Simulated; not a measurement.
## Charge state −1 of P_C in C (Fd-3m)

One charge state (−1) of a substitutional impurity in C (Fd-3m), run in a cell of 128 host atoms with 1 C taken out and 1 P put in.

Method: plane-wave PAW DFT, PBEsol; relaxation and single points of a defect supercell at fixed charge in a uniform background.

## (1) The structure

The cell holds 128 atoms: 127 C and 1 P. Cell: a = 10.052 Å, b = 10.052 Å, c = 10.052 Å, α = 60.0°, β = 60.0°, γ = 60.0°. It derives from C (space group Fd-3m). Nearest the centre at fractional (0.500, 0.500, 0.500): P85 at 0.00 Å, C86 at 1.54 Å, C54 at 1.54 Å, C78 at 1.54 Å, C84 at 1.54 Å, C53 at 2.51 Å, C55 at 2.51 Å, C83 at 2.51 Å. The cell carries charge −1.

Screening for the image-charge correction: ε∞ = 5.87, ε0 = 5.87, from a response run on this crystal (DFPT, PBEsol) at that run's own cell.

The cell's shortest repeat is 10.1 Å.

Spin is on, and the cell's moment is fixed at 2 μB.

## (2) Relaxation, PBEsol

Random displacements of about 0.05 Å break the site symmetry at the start, so that the relaxation can reach a distorted minimum if there is one. Forces are taken at one point at (¼, ¼, ¼). The cell holds 1 electron more than the neutral one, with a uniform background that keeps it neutral on the whole. The moment is locked at 2 μB to get this spin state; other moments, where tried, are runs of their own.

qm1_M2.relax/input.yaml

```yaml
crystal:
  lattice:
    - [0.0, 1.77688093, 1.77688093]
    - [1.77688093, 0.0, 1.77688093]
    - [1.77688093, 1.77688093, 0.0]
  atoms:
    - { symbol: C, position: [0.0, 0.0, 0.0] }
    - { symbol: C, position: [0.25, 0.25, 0.25] }
  supercell: [4, 4, 4]
  defects: [{ substitution: { at: 84, symbol: P } }]
total_charge: -1
basis:
  ecutwfc: 420
  xc_grid: 2
hamiltonian:
  xc: pbesol
  pseudopotentials: { kind: paw, paw: { folder: soft_1 }, xc_functional: pbe }
kpoints:
  mp_grid: { grid: [1, 1, 1], shift: [0.25, 0.25, 0.25] }
magnetization:
  spin_polarized: true
  initial_magnetization: 2
  spin_locking: { lock_magnetization: hard }
scf:
  occupations: { method: fixed }
  max_iter: 60
output:
  forces: true
  charged_corrections: { epsilon: 5.87, static_epsilon: 5.87 }
relax:
  f_tol: 0.02
  max_steps: 80
  random_displacement: { amplitude: 0.05, seed: 508 }
checkpoint:
  write: "../qm1_M2.relax.run"
  compress: false
  write_wavefunctions: true
  write_every: 100000
```

The run is started by

```
dft run input.yaml --threads 4 --pin off --max-ram 7536MiB --backend cpu --events-out ev --progress --plain --runs-dir out
```

Numbers of over 12 decimals in the logs are rounded to 6 here.

The program printed:

```text
[... repeated set-up lines and file paths are left out, and long positions are rounded to six places ...]
Engine: dft, aarch64-unknown-linux-gnu
Pseudopotentials: kind: paw
Pseudopotential: C, paw, valence charge 4, recommended cutoff 420 eV (normal), soft_1/C.paw
Pseudopotential: P, paw, valence charge 5, recommended cutoff 420 eV (normal), soft_1/P.paw
Functional definition: PBEsol
  exchange = pbesol_x
  correlation = pbesol_c
Crystal: 128 atoms, lattice volume = 718.100 Å³
Basis set: ecut = 420 eV, 14163 PW (Γ), exchange–correlation on 144×144×144 points (8 copies of the dense FFT grid, shifted against one another)
Bands: 386, of which v1, the nominal top of the filled ones, is band 257 counted from 1 (256 counted from 0)
Symmetry: 1 space group operations
k-points: 1
Non-local potential: C, projectors of the file, l = 0: 2, l = 1: 2, l = 2: 1
Non-local potential: P, projectors of the file, l = 0: 2, l = 1: 2, l = 2: 1
PAW form: soft (Blöchl's): semilocal exchange-correlation on the pseudo side does not see the compensation charge
PAW frozen core: C, regenerated for the run's functional, and the local potential with it (the file was generated under x = pbe(κ = 0.804, μ = 0.219515), c = pbe(β = 0.066725))
PAW frozen core: P, regenerated for the run's functional, and the local potential with it (the file was generated under x = pbe(κ = 0.804, μ = 0.219515), c = pbe(β = 0.066725))
PAW one-centre angular grid: C, 110 points (default); XC on 64 Gauss nodes
PAW one-centre angular grid: P, 110 points (default); XC on 64 Gauss nodes
Initial density: superposition of atomic densities (chi_scale 0.1, normalization cell)
Starting moments: Σ|m| = 2 μB on 128 of 128 sites
Initial wavefunctions: pseudopotential atomic-orbital guess
Functional: x = pbesol(κ = 0.804, μ = 0.123457), c = pbesol(β = 0.046)
SCF iter   1: F=—  HF=-32067.364531 eV  |F-HF|=—  |Δ(HF+E_count)|=         —  Δρ=7.16e-2 (↑7.10e-2 ↓7.16e-2)  dr2=1.02e2  dr2_m=6.09e-2  M=2.000 μB ∫|m|=2.000 μB  β_m=0.30  ethr=3.10e-3  ⟨swp⟩=5.0  Hψ=2624  notcnv=0  defer=244
preconditioner: auto → Resta (q_TF=auto, 2.580 Å⁻¹)  ε∞=4.3  [insulator: Δε(μ)=0.175 eV  Ē_g=17.226 eV  n_scr=180 (ndim 8)  ℏωp=31.4 eV  f_vac=0.000  ε∞_Penn≈4.3]
spin=Collinear: Resta preconditioning applied to the charge; magnetization (m = ρ↑ − ρ↓) channel mixes plain (no charge-response kernel on spin).
SCF iter   2: F=—  HF=-32048.608394 eV  |F-HF|=—  |Δ(HF+E_count)|=    1.88e1  Δρ=5.17e-2 (↑5.12e-2 ↓5.17e-2)  dr2=5.38e1  dr2_m=2.36e-2  M=2.000 μB ∫|m|=2.001 μB  β_m=0.65  ethr=3.10e-3  ⟨swp⟩=3.0  Hψ=1313  notcnv=0  defer=247
SCF iter   3: F=—  HF=-32027.583519 eV  |F-HF|=—  |Δ(HF+E_count)|=    2.10e1  Δρ=3.92e-3 (↑3.92e-3 ↓3.91e-3)  dr2=2.40e-1  dr2_m=8.76e-4  M=2.000 μB ∫|m|=2.029 μB  β_m=0.72  ethr=3.10e-3  ⟨swp⟩=3.0  Hψ=1066  notcnv=0  defer=252
SCF iter   4: F=—  HF=-32027.693493 eV  |F-HF|=—  |Δ(HF+E_count)|=   1.10e-1  Δρ=1.58e-3 (↑1.58e-3 ↓1.55e-3)  dr2=3.65e-2  dr2_m=1.37e-4  M=2.000 μB ∫|m|=2.034 μB  β_m=0.83  ethr=4.68e-5  ⟨swp⟩=4.0  Hψ=1309  notcnv=0  defer=254
SCF iter   5: F=—  HF=-32027.717669 eV  |F-HF|=—  |Δ(HF+E_count)|=   2.42e-2  Δρ=2.63e-4 (↑2.63e-4 ↓2.12e-4)  dr2=2.72e-3  dr2_m=2.97e-5  M=2.000 μB ∫|m|=2.036 μB  β_m=0.80  ethr=7.09e-6  ⟨swp⟩=3.0  Hψ=883  notcnv=0  defer=254
SCF iter   6: F=—  HF=-32027.717157 eV  |F-HF|=—  |Δ(HF+E_count)|=   5.12e-4  Δρ=6.67e-5 (↑6.67e-5 ↓6.47e-5)  dr2=6.97e-5  dr2_m=7.51e-7  M=2.000 μB ∫|m|=2.037 μB  β_m=0.81  ethr=5.28e-7  ⟨swp⟩=3.0  Hψ=1336  notcnv=0  defer=254
SCF iter   7: F=-32027.717190 eV  HF=-32027.717187 eV  |F-HF|=2.13e-6  |Δ(HF+E_count)|=   3.04e-5  Δρ=1.97e-5 (↑1.97e-5 ↓1.86e-5)  dr2=4.88e-6  dr2_m=3.37e-8  M=2.000 μB ∫|m|=2.037 μB  ethr=1.95e-9  ⟨swp⟩=4.0  Hψ=1899  notcnv=0
SCF 1 converged in 7 iterations: F = -32027.717190 eV  dr2 = 4.88e-6
  greatest PAW one-centre occupation: 0.835 electrons in one spin orbital (limit 2), on the P atom at site 84 (counted from 0), in its partial waves of l = 0
relax step   1: F+E_penalty+E_count = -32027.71718952 eV  Δ(F+E_penalty+E_count) = +0.000e0 eV  max|allowed force component| = 8.383e0 eV/Å  Δτ_max = 0.0000 Å  (7 SCF iters, dr2 threshold 1.00e-5 eV, accepted)
[... the SCF cycles and remarks between the steps are left out from here to the last step ...]
relax step   2: F+E_penalty+E_count = -32035.68557501 eV  Δ(F+E_penalty+E_count) = -7.968e0 eV  max|allowed force component| = 3.953e0 eV/Å  Δτ_max = 0.0938 Å  (6 SCF iters, dr2 threshold 1.00e-4 eV, accepted)
relax step   3: F+E_penalty+E_count = -32037.95384662 eV  Δ(F+E_penalty+E_count) = -2.268e0 eV  max|allowed force component| = 1.349e0 eV/Å  Δτ_max = 0.1120 Å  (8 SCF iters, dr2 threshold 1.00e-4 eV, accepted)
relax step   4: F+E_penalty+E_count = -32037.95345751 eV  Δ(F+E_penalty+E_count) = +3.891e-4 eV  max|allowed force component| = 8.739e-1 eV/Å  Δτ_max = 0.0916 Å  (6 SCF iters, dr2 threshold 1.00e-4 eV, rejected (line search))
relax step   5: F+E_penalty+E_count = -32038.02705514 eV  Δ(F+E_penalty+E_count) = -7.321e-2 eV  max|allowed force component| = 2.480e-1 eV/Å  Δτ_max = 0.0450 Å  (8 SCF iters, accepted)
relax step   6: F+E_penalty+E_count = -32038.03184389 eV  Δ(F+E_penalty+E_count) = -4.789e-3 eV  max|allowed force component| = 1.432e-1 eV/Å  Δτ_max = 0.0153 Å  (6 SCF iters, dr2 threshold 3.84e-6 eV, accepted)
relax step   7: F+E_penalty+E_count = -32038.03381538 eV  Δ(F+E_penalty+E_count) = -1.971e-3 eV  max|allowed force component| = 1.127e-1 eV/Å  Δτ_max = 0.0037 Å  (5 SCF iters, dr2 threshold 1.28e-6 eV, accepted)
relax step   8: F+E_penalty+E_count = -32038.03561127 eV  Δ(F+E_penalty+E_count) = -1.796e-3 eV  max|allowed force component| = 8.062e-2 eV/Å  Δτ_max = 0.0074 Å  (6 SCF iters, dr2 threshold 4.24e-6 eV, accepted)
relax step   9: F+E_penalty+E_count = -32038.03595282 eV  Δ(F+E_penalty+E_count) = -3.415e-4 eV  max|allowed force component| = 3.018e-2 eV/Å  Δτ_max = 0.0030 Å  (5 SCF iters, dr2 threshold 3.33e-6 eV, accepted)
relax step  10: F+E_penalty+E_count = -32038.03606905 eV  Δ(F+E_penalty+E_count) = -1.162e-4 eV  max|allowed force component| = 6.628e-3 eV/Å  Δτ_max = 0.0017 Å  (6 SCF iters, accepted)
relax step  11: F+E_penalty+E_count = -32038.03607759 eV  Δ(F+E_penalty+E_count) = -8.543e-6 eV  max|allowed force component| = 7.523e-3 eV/Å  Δτ_max = 0.0005 Å  (5 SCF iters, accepted)
SCF iter   1: F=—  HF=-32038.036083 eV  |F-HF|=—  |Δ(HF+E_count)|=         —  Δρ=1.54e-5 (↑1.54e-5 ↓1.32e-5)  dr2=4.44e-6  dr2_m=2.25e-7  M=2.000 μB ∫|m|=2.034 μB  β_m=0.30  ethr=8.08e-9  ⟨swp⟩=4.5  Hψ=1456  notcnv=0  defer=242
SCF iter   2: F=—  HF=-32038.036082 eV  |F-HF|=—  |Δ(HF+E_count)|=   5.89e-7  Δρ=1.09e-5 (↑1.09e-5 ↓8.93e-6)  dr2=1.79e-6  dr2_m=1.33e-7  M=2.000 μB ∫|m|=2.034 μB  β_m=0.58  ethr=8.65e-10  ⟨swp⟩=1.5  Hψ=789  notcnv=0  defer=242
iter 3 did not close the SCF: its close was put off for a magnetic moment that had not settled (scf_convergence_deferred on its scf_iter line)
SCF iter   3: F=-32038.036082 eV  HF=-32038.036082 eV  |F-HF|=1.08e-8  |Δ(HF+E_count)|=   3.24e-7  Δρ=2.65e-6 (↑2.65e-6 ↓1.54e-6)  dr2=6.30e-8  dr2_m=1.28e-8  M=2.000 μB ∫|m|=2.034 μB  β_m=0.67  ethr=1.95e-11  ⟨swp⟩=3.0  Hψ=2349  notcnv=0
iter 4 did not close the SCF: its close was put off for a magnetic moment that had not settled (scf_convergence_deferred on its scf_iter line)
SCF iter   4: F=-32038.036082 eV  HF=-32038.036082 eV  |F-HF|=4.69e-10  |Δ(HF+E_count)|=   8.15e-9  Δρ=8.51e-7 (↑8.51e-7 ↓4.56e-7)  dr2=5.73e-9  dr2_m=1.54e-9  M=2.000 μB ∫|m|=2.034 μB  β_m=0.80  ethr=1.23e-11  ⟨swp⟩=2.0  Hψ=1808  notcnv=0
SCF iter   5: F=-32038.036082 eV  HF=-32038.036082 eV  |F-HF|=3.64e-12  |Δ(HF+E_count)|=   2.49e-9  Δρ=2.20e-7 (↑2.20e-7 ↓1.30e-7)  dr2=4.58e-10  dr2_m=8.07e-11  M=2.000 μB ∫|m|=2.034 μB  ethr=1.11e-12  ⟨swp⟩=1.0  Hψ=1826  notcnv=0
SCF 12 converged in 5 iterations: F = -32038.036082 eV  dr2 = 4.58e-10
relax step  12: F+E_penalty+E_count = -32038.03608214 eV  Δ(F+E_penalty+E_count) = -4.556e-6 eV  max|allowed force component| = 3.059e-3 eV/Å  Δτ_max = 0.0003 Å  (5 SCF iters, accepted)
NSCF: frozen V_eff on 1 k-points
the band table was solved once a step of the walk had ended and its energy, with any forces and stress, was formed, with the checks that follow a solve (3666 applications of the Hamiltonian). They found nothing against the state; [...]
SCF converged after 5 iterations
Magnetization: 2.0000 μB (258.0000 up, 256.0000 down)
Absolute magnetization: 2.0357 μB (∫|ρ↑−ρ↓|, with the PAW one-centre terms)
Spin contamination: 0.0013 ħ² per cell (⟨S²⟩ above its minimum at these occupations)
Per-site moments (μB) at R_I (Å): [(0.00239756, 0.632820), (0.00322922, 0.634309), (0.00188822, 0.633988), [... 125 left out ...]
Free energy (F): -32038.036082 eV
Harris-Foulkes:  -32038.036082 eV  (|F-HF|=3.64e-12)
Internal energy: -32038.036082 eV  (E = F + TS)
E sigma→0 (E₀):  -32038.036082 eV
Fermi energy:    17.826218 (↑ 17.826218, ↓ 13.467380) eV
--- Per-component energies (eV) ---
  E_band       = 2374.186216
  E_kinetic    = 11587.385552
  E_local      = -6935.360998  (includes V_loc(G=0)·N_el)
  E_nonlocal   = 2959.680438
  E_hartree    = 1666.764956
  E_xc         = -6127.511311
  E_vxc        = -7564.783251  (∫ρ·V_xc dr)
  E_paw        = -12750.997792  (= ΣΔE_a)
  E_vpaw       = -1006.268038  (= ΣTr[D̂ρ^β])
  E_aug_tail   = 0.002602  (compensation charges beyond the density's cutoff)
  E_ewald      = -22440.725386
  E_core_change = 2.725858  (= ΣΔE_core)
  E_smearing   = -0.000000  (= −TS)
  E_closure    = -0.000000  (closes the sum)
  E_deformation_potential = -21.976700  (in the stress; not in F)
  Σ components = -32038.036082   (vs F -32038.036082, Δ=0.00e0)
--- Forces (eV/Å), atoms counted from 1 ---
  atom   1  C      0.00005884     0.00003595    -0.00000961
  atom   2  C     -0.00004372     0.00005547     0.00015183
  [... 50 atoms left out ...]
  atom  53  C     -0.00002069    -0.00013849     0.00018833
  atom  54  C      0.00001437     0.00004928     0.00138234
  atom  55  C     -0.00023500    -0.00018433     0.00052290
  [... 5 atoms left out ...]
  atom  61  C     -0.00006829     0.00025567    -0.00007981
  [... 16 atoms left out ...]
  atom  78  C      0.00051016     0.00050029    -0.00144074
  atom  79  C     -0.00009023    -0.00013947    -0.00010180
  [... 4 atoms left out ...]
  atom  84  C      0.00305948    -0.00022407    -0.00017043
  atom  85  P     -0.00132422    -0.00069781     0.00211091
  atom  86  C      0.00048772    -0.00168608     0.00020310
  atom  87  C     -0.00022281    -0.00052192     0.00008946
  [... 41 atoms left out ...]
  max |Σ_I F_I| component: 4.02e-6 eV/Å
--- Charged-cell corrections in eV (Makov–Payne, q = -1.000 e, ε = 5.870) ---
  F (periodic)     = -32038.036082  (uncorrected; the corrections below are reported, never added to it)
  E_corr1          = +0.395605  (monopole, q²α_M/2εL)
  F Makov-Payne    = -32037.640477  (F + E_corr1; no measured alignment; for a localised charge, not one spread in a band: unchecked)
  no potential alignment in this run, which stands beside a crystal: run the host's input off dft write-host-input, and read the two finished runs by dft place-levels (neither reads a slab, a wire or a sheet, whose cell leaves a vacuum)
--- Band table (eV) ---
  k-point 0 ↑: bands = ["-7.9809", "-7.1087", "-6.5388", "-6.5361", [... 378 left out ...] "24.5905", "24.5938", "24.6180", "24.6249"]
  k-point 0 ↓: bands = ["-7.9509", "-7.0794", "-6.5134", "-6.5101", [... 378 left out ...] "24.6189", "24.6273", "24.6556", "24.6586"]
--- Relaxed structure (12 steps of the walk, 11 accepted, 0 SCFs on fresh bases) ---
  F+E_penalty+E_count = -32038.03608214 eV   max|allowed force component| = 3.059e-3 eV/Å
  atoms:
    - { symbol: C, position: [-0.000183, 0.000140, -0.000294] }
    - { symbol: C, position: [0.062190, 0.062854, 0.062421] }
    [... 50 atoms left out ...]
    - { symbol: C, position: [0.246734, 0.500547, 0.500115] }
    - { symbol: C, position: [0.293400, 0.569501, 0.569073] }
    - { symbol: C, position: [0.245274, 0.501168, 0.752867] }
    [... 5 atoms left out ...]
    - { symbol: C, position: [0.245274, 0.753297, 0.500737] }
    [... 16 atoms left out ...]
    - { symbol: C, position: [0.568185, 0.291656, 0.572212] }
    - { symbol: C, position: [0.500138, 0.243913, 0.755032] }
    [... 4 atoms left out ...]
    - { symbol: C, position: [0.568188, 0.572642, 0.291216] }
    - { symbol: P, position: [0.502648, 0.496070, 0.495639] }
    - { symbol: C, position: [0.567769, 0.568391, 0.567966] }
    - { symbol: C, position: [0.499743, 0.500766, 0.752530] }
    [... 41 atoms left out ...]
```

Wall time 5.1 min (4 threads of Arm Neoverse V2, shared host); peak memory 3.2 GiB.

Relaxation path:

```csv
step,energy less that of the first step (eV),largest force component (eV/Å)
1,0.0000,8.3827
2,-7.9684,3.9535
3,-10.2367,1.3491
4,-10.2363,0.8739
5,-10.3099,0.2480
6,-10.3147,0.1432
7,-10.3166,0.1127
8,-10.3184,0.0806
9,-10.3188,0.0302
10,-10.3189,0.0066
11,-10.3189,0.0075
12,-10.3189,0.0031
```

Relaxation step 4 was tried and not accepted.

The atoms that moved most (Å, from the sites as typed, ahead of the random displacement, the mean shift of all atoms taken out):

```csv
atom,dx,dy,dz,length
C84,-0.080,-0.108,0.113,0.175
C78,-0.080,0.113,-0.108,0.175
C54,0.095,-0.086,-0.086,0.154
C86,0.080,0.080,0.080,0.138
P85,-0.060,-0.009,-0.009,0.061
C91,-0.009,-0.042,0.040,0.059
C79,-0.009,0.040,-0.042,0.059
C115,-0.021,-0.016,0.033,0.042
```

The largest force component ends at 0.0031 eV/Å, within the tolerance of 0.02 eV/Å. The energy fell by 10.32 eV, counted from the randomly displaced start.

Neighbours of P85 at the end:

```csv
atom,distance (Å)
C78,1.679
C84,1.679
C54,1.719
C86,1.722
C77,2.498
C83,2.498
C109,2.515
C115,2.515
C53,2.528
C117,2.550
C79,2.571
C91,2.572
```

(Part 1 of 2 ends here.)

[Logs are printed without paths, hosts, clocks, repeated set-up lines and the standing remarks that a program may print on its own settings, such as how far it seeks lower states.]

[Hosts, paths, dates, database ids (printed as entryN), source tags and the programs' standing remarks are cut or masked in the printed files.]

[A defect's name tells the site on which it was built; relaxed atoms can leave that site.]

[For some hosts the program warned that the k-mesh of the response run may be too coarse for force constants and the static dielectric constant; such warnings are not shown here.]
